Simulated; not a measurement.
# SrO (Fm-3m):In_Sr, thermodynamic levels from a 54-atom cell

Aim: at which Fermi levels does In_Sr in SrO (Fm-3m) change its charge? The model is a cell of 54 host atoms with 1 Sr taken out and 1 In put in.

Calculated with an electronic-structure code; place-levels on r2SCAN runs: charge-transition levels and formation energies with image-charge correction and potential alignment at the atomic sites; PAW set soft_1.

### Step 1. Starting point

The cell holds 54 atoms: 26 Sr, 27 O and 1 In. Cell: a = 10.947 Å, b = 10.947 Å, c = 10.947 Å, α = 60.0°, β = 60.0°, γ = 60.0°. It derives from SrO (space group Fm-3m). Nearest the centre at fractional (0.500, 0.500, 0.500): In27 at 0.00 Å, O30 at 2.58 Å, O36 at 2.58 Å, O52 at 2.58 Å, O48 at 2.58 Å, O46 at 2.58 Å, O34 at 2.58 Å, Sr11 at 3.65 Å.

Screening for the image-charge correction: ε∞ = 3.86, ε0 = 21.43, computed on the host (DFPT, PBEsol, on the r2SCAN cell), and a cell off the functional's own equilibrium shifts the ionic part.

The cell's shortest repeat is 10.9 Å.

### Step 2. Charge states

A transition level is the Fermi level at which two charge states cost the same, so each charge needs its own total energy, at its own relaxed structure.

Random displacements of about 0.05 Å break the site symmetry at the start, so that the relaxation can reach a distorted minimum if there is one. Forces are taken at one point at (¼, ¼, ¼). The cell holds 1 electron more than the neutral one, with a uniform background that keeps it neutral on the whole.

The sampling was tested on the host first: at the k-points planned (1x1x1 shifted 0.25 0.25 0.25) its energy lies 0.003 eV an atom from the dense-mesh value, under the bound of 0.02 eV set for this test; that bounds the host's error, not the defect's.

One state's input; the others differ in charge, spin, start and seed, and in occupations where the table says so.

qm1.relax/input.yaml

```yaml
crystal:
  lattice:
    - [0.0, 7.74040792, 7.74040792]
    - [7.74040792, 0.0, 7.74040792]
    - [7.74040792, 7.74040792, 0.0]
  atoms:
    - { symbol: Sr, position: [0.16666667, 0.16666667, 0.16666667] }
    - { symbol: O, position: [0.0, 0.0, 0.0] }
[... 6 atom lines left out ...]
    - { symbol: Sr, position: [0.16666667, 0.5, 0.5] }
[... 1 atom line left out ...]
    - { symbol: Sr, position: [0.16666667, 0.5, 0.83333333] }
[... 3 atom lines left out ...]
    - { symbol: Sr, position: [0.16666667, 0.83333333, 0.5] }
[... 2 atom lines left out ...]
    - { symbol: O, position: [0.0, 0.66666667, 0.66666667] }
[... 2 atom lines left out ...]
    - { symbol: Sr, position: [0.5, 0.16666667, 0.5] }
[... 1 atom line left out ...]
    - { symbol: Sr, position: [0.5, 0.16666667, 0.83333333] }
[... 1 atom line left out ...]
    - { symbol: Sr, position: [0.5, 0.5, 0.16666667] }
[... 1 atom line left out ...]
    - { symbol: In, position: [0.5, 0.5, 0.5] }
[... 1 atom line left out ...]
    - { symbol: Sr, position: [0.5, 0.5, 0.83333333] }
    - { symbol: O, position: [0.33333333, 0.33333333, 0.66666667] }
    - { symbol: Sr, position: [0.5, 0.83333333, 0.16666667] }
[... 1 atom line left out ...]
    - { symbol: Sr, position: [0.5, 0.83333333, 0.5] }
    - { symbol: O, position: [0.33333333, 0.66666667, 0.33333333] }
[... 1 atom line left out ...]
    - { symbol: O, position: [0.33333333, 0.66666667, 0.66666667] }
[... 2 atom lines left out ...]
    - { symbol: Sr, position: [0.83333333, 0.16666667, 0.5] }
[... 3 atom lines left out ...]
    - { symbol: Sr, position: [0.83333333, 0.5, 0.16666667] }
[... 1 atom line left out ...]
    - { symbol: Sr, position: [0.83333333, 0.5, 0.5] }
    - { symbol: O, position: [0.66666667, 0.33333333, 0.33333333] }
[... 1 atom line left out ...]
    - { symbol: O, position: [0.66666667, 0.33333333, 0.66666667] }
[... 3 atom lines left out ...]
    - { symbol: O, position: [0.66666667, 0.66666667, 0.33333333] }
[... 1 atom line left out ...]
    - { symbol: O, position: [0.66666667, 0.66666667, 0.66666667] }
  host:
    repeats: [3, 3, 3]
    atoms:
      - { symbol: Sr, position: [0.5, 0.5, 0.5] }
      - { symbol: O, position: [0.0, 0.0, 0.0] }
total_charge: -1
basis:
  ecutwfc: 500
  xc_grid: 2
hamiltonian:
  xc: r2scan
  pseudopotentials: { kind: paw, paw: { folder: soft_1 } }
kpoints:
  mp_grid: { grid: [1, 1, 1], shift: [0.25, 0.25, 0.25] }
scf:
  occupations: { method: fixed }
  max_iter: 60
output:
  forces: true
  charged_corrections:
    epsilon: 3.86
    static_epsilon: 21.43
    defect_position: [0.5, 0.5, 0.5]
relax:
  f_tol: 0.02
  max_steps: 80
  random_displacement: { amplitude: 0.05, seed: 372 }
checkpoint:
  write: "../qm1.relax.run"
  compress: false
  write_wavefunctions: true
  write_every: 100000
```

Started as:

```
$ dft run input.yaml --threads 4 --pin off --max-ram 15073MiB --backend cpu --events-out ev --progress --plain --runs-dir out
```

The relaxed structure is kept and the sampling changed to a 2×2×2 shifted mesh.

The run of this state that the levels use, under r2SCAN:

qm1.point/input.yaml

```yaml
crystal:
  checkpoint: "../qm1.relax.run"
  host: checkpoint
total_charge: -1
basis:
  ecutwfc: 500
  xc_grid: 2
hamiltonian:
  xc: r2scan
  pseudopotentials: { kind: paw, paw: { folder: soft_1 } }
kpoints:
  mp_grid: { grid: [2, 2, 2], shift: [0.5, 0.5, 0.5] }
scf:
  occupations: { method: fermi_dirac, width: 0.01 }
  max_iter: 60
output:
  forces: true
  eigenvalues: true
  charged_corrections:
    epsilon: 3.86
    static_epsilon: 21.43
    defect_position: [0.5, 0.5, 0.5]
  eigenstates: { localisation: true }
  populations: true
  band_densities: [{ bands: [v1, v1] }, { bands: [c1, c1] }]
  write_density: true
  write_potential: true
  volumetric_format: npy
checkpoint:
  read: "../qm1.relax.run"
  write: "../qm1.point.run"
  compress: false
  write_wavefunctions: false
  write_every: 100000
```

Relaxations under r2SCAN at one point at (¼, ¼, ¼); times on 4 threads of Intel Xeon Platinum 8259CL at 2.50GHz (Skylake/Cascade Lake), shared host:

```csv
charge,moment (μB),occupations,outcome,steps,largest displacement against the far atoms (Å),time
−1,0,fixed,converged,5,0.18,2.5 min
0,1,fixed,converged,15,0.28,13 min
+1,0,fixed,converged,5,0.24,2.2 min
```

Single points under r2SCAN at a 2×2×2 shifted mesh; times on 4 threads of Intel Xeon Platinum 8259CL at 2.50GHz (Skylake/Cascade Lake), shared host:

```csv
charge,moment (μB),occupations,outcome,time
−1,0,fermi-dirac,converged,2.2 min
0,1,fermi-dirac,converged,5.9 min
+1,0,fermi-dirac,converged,2.3 min
```

Distances (Å) from In27 to the nearest atoms after relaxation with r2SCAN:

```csv
charge,moment (μB),1.,2.,3.,4.,5.,6.
−1,0,O 2.73,O 2.74,O 2.74,O 2.75,O 2.76,O 2.77
0,1,O 2.31,O 2.31,O 2.31,O 2.90,O 2.90,O 2.90
+1,0,O 2.34,O 2.34,O 2.34,O 2.34,O 2.34,O 2.34
```

### Step 3. place-levels, r2SCAN

A charged cell interacts with its images and the background, and its potential has another zero than the host's. place-levels removes the first by a point-charge model, screened by the static dielectric constant since the ions have relaxed around the charge, and the second by comparing potentials at atoms far from the defect.

The host is a run of the defect-free crystal in the same cutoffs, grids and k-points, so that basis and sampling errors cancel in part in the differences. Its band edges come from a run of the primitive cell that searches the zone for them. Chemical potentials are energies per atom of Sr (fcc) and In (body-centred tetragonal), run with the same functional and cutoff.

levels.point.yaml

```yaml
host:
  run: host.point.run
  levels_from: { run: edges.point.run }
states: [qm1.point.run, q0_M1.point.run, qp1.point.run]
geometry_from:
  qm1.point.run: qm1.relax.run
  q0_M1.point.run: q0_M1.relax.run
  qp1.point.run: qp1.relax.run
chemical_potentials:
  Sr:
    energy: -3555.131429
    dataset: "<sha256 of the dataset>"
  In:
    energy: -5611.882005
    dataset: <sha256 of the dataset>
epsilon: 3.86
static_epsilon: 21.43
vertical:
  - { from: qm1.point.run, to: qm1.point_neutral.run }
  - { from: qp1.point.run, to: qp1.point_neutral.run }
```

Started as:

```
$ dft place-levels levels.point.yaml -- --threads 4 --pin off --max-ram 15073MiB
```

Numbers of over 12 decimals in the logs are rounded to 6 here.

Output:

```text
[... repeated set-up lines and file paths are left out, and long positions are rounded to six places ...]
(+1/0) 2.877 eV above the valence edge, 0.922 eV under the conduction edge; not on the lower envelope
(0/-1) 2.388 eV above the valence edge, 1.411 eV under the conduction edge; not on the lower envelope
(+1/-1) 2.632 eV above the valence edge, 1.167 eV under the conduction edge: charges between them are lowest nowhere
formation energy of charge +1: +1.409 eV with the Fermi level at the valence edge
formation energy of charge 0: +4.286 eV with the Fermi level at the valence edge
formation energy of charge -1: +6.673 eV with the Fermi level at the valence edge
vertical -1 to 0: no energy, since no alignment is typed
  the change from vertical[0].from (qm1.point.run) to vertical[0].to (qm1.point_neutral.run): by its potential at epsilon 3.86 it stands at 0.500 0.500 0.500, with an rms radius of about 2.7 Å (1.5 1.5 1.5 Å across the planes of the cell's vectors); [...]
vertical +1 to 0: no energy, since no alignment is typed
  the change from vertical[1].from (qp1.point.run) to vertical[1].to (qp1.point_neutral.run): by its potential at epsilon 3.86 it stands at 0.499 0.500 0.500, with an rms radius of about 5.0 Å (2.9 2.9 2.9 Å across the planes of the cell's vectors); [...]
  edges by r2scan of host.levels_from (edges.point.run), its mesh sampled to repeats of 32.84 Å (the valence edge +0.086 eV and the conduction edge -0.223 eV from those of the host's own run), gap 3.799 eV; the host is sampled to repeats of 21.89 Å
  the defect's cells are sampled to repeats of 21.89 Å, like sampling
  charge +1: -113493.8045 eV with its correction of +0.089 eV, at epsilon 21.43, aligned at sites: -0.0103 eV, mean over 21 atomic sites at or beyond 5.47 Å from the defect at [0.5000, 0.5000, 0.5000], with +0.000000 for the charge's moments and without [...]
  charge 0: +0.000 eV for its dipole among its images, +0.037 omitted
  charge -1: -113473.5084 eV with its correction of +0.128 eV, at epsilon 21.43, aligned at sites: -0.0288 eV, mean over 21 atomic sites at or beyond 5.47 Å from the defect at [0.5000, 0.5000, 0.5000], with -0.000000 for the charge's moments and without [...]
  of states[2] (qp1.point.run): it parts from the run at its places by a charge that spreads by about 2.9 Å along one vector (1.5 Å or more is wide), by its potential at epsilon 3.86, taken for that of held ions (one typed too small widens it), where the cell [...]
  of states[1] (q0_M1.point.run): its alignment with the host at atomic sites is doubtful: the cell is too small to show whether the defect's potential has decayed: take a larger one; stability_check_not_made
  of states[0] (qm1.point.run): its alignment with the host at atomic sites is doubtful: the cell is too small to show whether the defect's potential has decayed: take a larger one
  of vertical[0].to (qm1.point_neutral.run): stability_check_not_made
  of vertical[1].from (qp1.point.run): it parts from the run at its places by a charge that spreads by about 2.9 Å along one vector (1.5 Å or more is wide), by its potential at epsilon 3.86, taken for that of held ions (one typed too small widens it), where [...]
  vertical[1].to (qp1.point_neutral.run): levels filled in part (TS 0.006 eV): its energy is of no whole electron's
  of vertical[1].to (qp1.point_neutral.run): its moments are held at its close (magnetization.spin_locking), by a field of 0.044 eV a Bohr magneton, and its energy and levels are of the state that this holds: a run that lets them go can end lower; [...]
```

Elapsed: 0.58 s, on 4 threads of Intel Xeon Platinum 8259CL at 2.50GHz (Skylake/Cascade Lake), shared host.

Levels between the charges placed, in eV above the valence top:

```csv
,gap (eV),(+1/0),(0/−1)
r2SCAN,3.80,2.88,2.39
```

Corrections by state:

```csv
charge,moment (μB),image terms and alignment (eV),band filling (eV),ε used,"over the lowest of its charge, as the program ranks them, band filling apart (eV)"
+1,0.0,0.089,-,21.43,0.000
0,1.0,0.000,-,-,0.000
−1,0.0,0.128,-,21.43,0.000
```

The charged structures listed were also run neutral, and place-levels reads from each pair, by the potential or the spins, how wide the charge is by which they differ; that can be the carrier of either run.

```csv
charge,rms radius (Å),spread where it is widest against the cell (Å),wide from (Å),reading
+1,5.0,2.91,1.55,wide
−1,2.7,1.54,1.55,narrow
```

The neutral runs of these pairs need not share the spin of the lowest neutral state, and very wide values only mean spread over the cell.

From the program's caveats on the states, each cut to its opening words:

- charge +1: it parts from the run at its places by a charge that spreads by about 2.9 Å along one vector (1.5 Å or more is wide), by its potential at epsilon 3.86, taken [...]
- charge +1, 0 (1 μB), −1: its alignment with the host at atomic sites is doubtful: the cell is too small to show whether the defect's potential has decayed: take a larger one
- charge 0 (1 μB): flagged: stability check not made

The host's formation energy from the elements is -2.976 eV per atom; it sets how far the chemical potentials can move.

Limit set by the element alone; other compounds of these elements are not counted. Chemical potentials from the elements' reference states: O 0.00 eV, Sr -5.95 eV, In 0.00 eV. Formation energy by charge state (O-rich; gap 3.80 eV):

```csv
charge,at valence top (eV),at conduction bottom (eV),correction included (eV)
+1,-4.54,-0.74,0.09
0,-1.67,-1.67,0.00
−1,0.72,-3.08,0.13
```

```tsv
Fermi level (eV)	lowest formation energy (eV)
0.00	-4.54
0.35	-4.20
0.69	-3.85
1.04	-3.51
1.38	-3.16
1.73	-2.82
2.07	-2.47
2.42	-2.12
2.76	-2.04
3.11	-2.39
3.45	-2.73
3.80	-3.08
```

Limit set by the element alone; other compounds of these elements are not counted. Chemical potentials from the elements' reference states: Sr 0.00 eV, O -5.95 eV, In 0.00 eV. Formation energy by charge state (Sr-rich; gap 3.80 eV):

```csv
charge,at valence top (eV),at conduction bottom (eV),correction included (eV)
+1,1.41,5.21,0.09
0,4.29,4.29,0.00
−1,6.67,2.87,0.13
```

```tsv
Fermi level (eV)	lowest formation energy (eV)
0.00	1.41
0.35	1.75
0.69	2.10
1.04	2.44
1.38	2.79
1.73	3.13
2.07	3.48
2.42	3.83
2.76	3.91
3.11	3.56
3.45	3.22
3.80	2.87
```

### Step 4. The same at the relaxations' own k-points

The relaxations' own energies give the levels at their sampling, for comparison.

levels.relax_mesh.yaml

```yaml
host:
  run: host.relax.run
  levels_from: { run: edges.relax.run }
states: [qm1.relax.run, q0_M1.relax.run, qp1.relax.run]
chemical_potentials:
  Sr:
    energy: -3555.131429
    dataset: "<sha256 of the dataset>"
  In:
    energy: -5611.882005
    dataset: <sha256 of the dataset>
```

Started as:

```
$ dft place-levels levels.relax_mesh.yaml -- --threads 4 --pin off --max-ram 15073MiB
```

Output:

```text
[...]
formation energy of charge +1: +1.404 eV with the Fermi level at the valence edge
formation energy of charge 0: +4.258 eV with the Fermi level at the valence edge
formation energy of charge -1: +6.630 eV with the Fermi level at the valence edge
  edges by r2scan of host.levels_from (edges.relax.run), its mesh sampled to repeats of 32.84 Å (the valence edge +0.075 eV and the conduction edge -0.477 eV from those of the host's own run), gap 3.799 eV; the host is sampled to repeats of 10.95 Å
[... the lines on each state left out ...]
```

Wall time 0.2 s (4 threads).

Levels between neighbouring charges, in eV above the valence top:

```csv
,gap (eV),(+1/0),(0/−1)
"one point at (¼, ¼, ¼)",3.80,2.85,2.37
a 2×2×2 shifted mesh,3.80,2.88,2.39
```

Going from one point at (¼, ¼, ¼) to a 2×2×2 shifted mesh moves the levels that carry no band-filling term by up to 0.02 eV and formation energies against the elements by up to 0.04 eV.

### Step 5. What came out

* gap of the host: 3.80 eV (r2SCAN)
* level (plus 1/0): 2.88 eV above the valence top, not a change between lowest states
* level (0/minus 1): 2.39 eV above the valence top, not a change between lowest states
* level (plus 1/minus 1): 2.63 eV above the valence top
* lowest of the charges placed, just above the valence top (0.02 eV): +1
* lowest of the charges placed, just below the conduction bottom (0.02 eV): −1
* lowest formation energy at mid-gap of the charges run, O-rich: -2.64 eV
* lowest formation energy at mid-gap of the charges run, Sr-rich: 3.31 eV

What this shows: Of the charges placed (−1, 0 and +1), the lowest changes at 2.63 eV (+1/−1) above the valence top, in a gap of 3.80 eV. (+1/−1) passes over charge 0, which lies 0.24 eV above the two there; a lower structure or spin state of it, if missed, would change that. Charges above +1 and below −1 were not placed, so these runs say nothing of levels that involve them. States placed: +1 at 0 μB; 0 at 1 μB; −1 at 0 μB. Other spin states or structures, where not listed, weren't placed. In is taken at its element; compounds, which aren't counted here, bound the chemical potentials and would shift these formation energies. The lowest formation energy (O-rich) is negative across the gap, so the defect would form by itself: these chemical potentials lie beyond what competing compounds allow, or the host is unstable against it. Going from one point at (¼, ¼, ¼) to a 2×2×2 shifted mesh moves the levels that carry no band-filling term by up to 0.02 eV and formation energies against the elements by up to 0.04 eV. The program doubts the alignment of potentials for at least one state, a sign that the cell is small. Keep in mind: r2SCAN makes the gap too small and tends to spread out bound carriers; where a gas molecule sets a chemical potential or the host's formation energy, its binding is uncorrected; spin–orbit coupling, which can matter with heavy atoms, is left out.

[Logs are printed without paths, hosts, clocks, repeated set-up lines and the standing remarks that a program may print on its own settings, such as how far it seeks lower states.]

[Hosts, paths, dates, database ids (printed as entryN), source tags and the programs' standing remarks are cut or masked in the printed files.]

[Where a table of states has a column of steps, it counts the stored structures, which are thinned; the runs took as many ionic steps or more.]

[A defect's name tells the site on which it was built; relaxed atoms can leave that site.]

[For some hosts the program warned that the k-mesh of the response run may be too coarse for force constants and the static dielectric constant; such warnings are not shown here.]
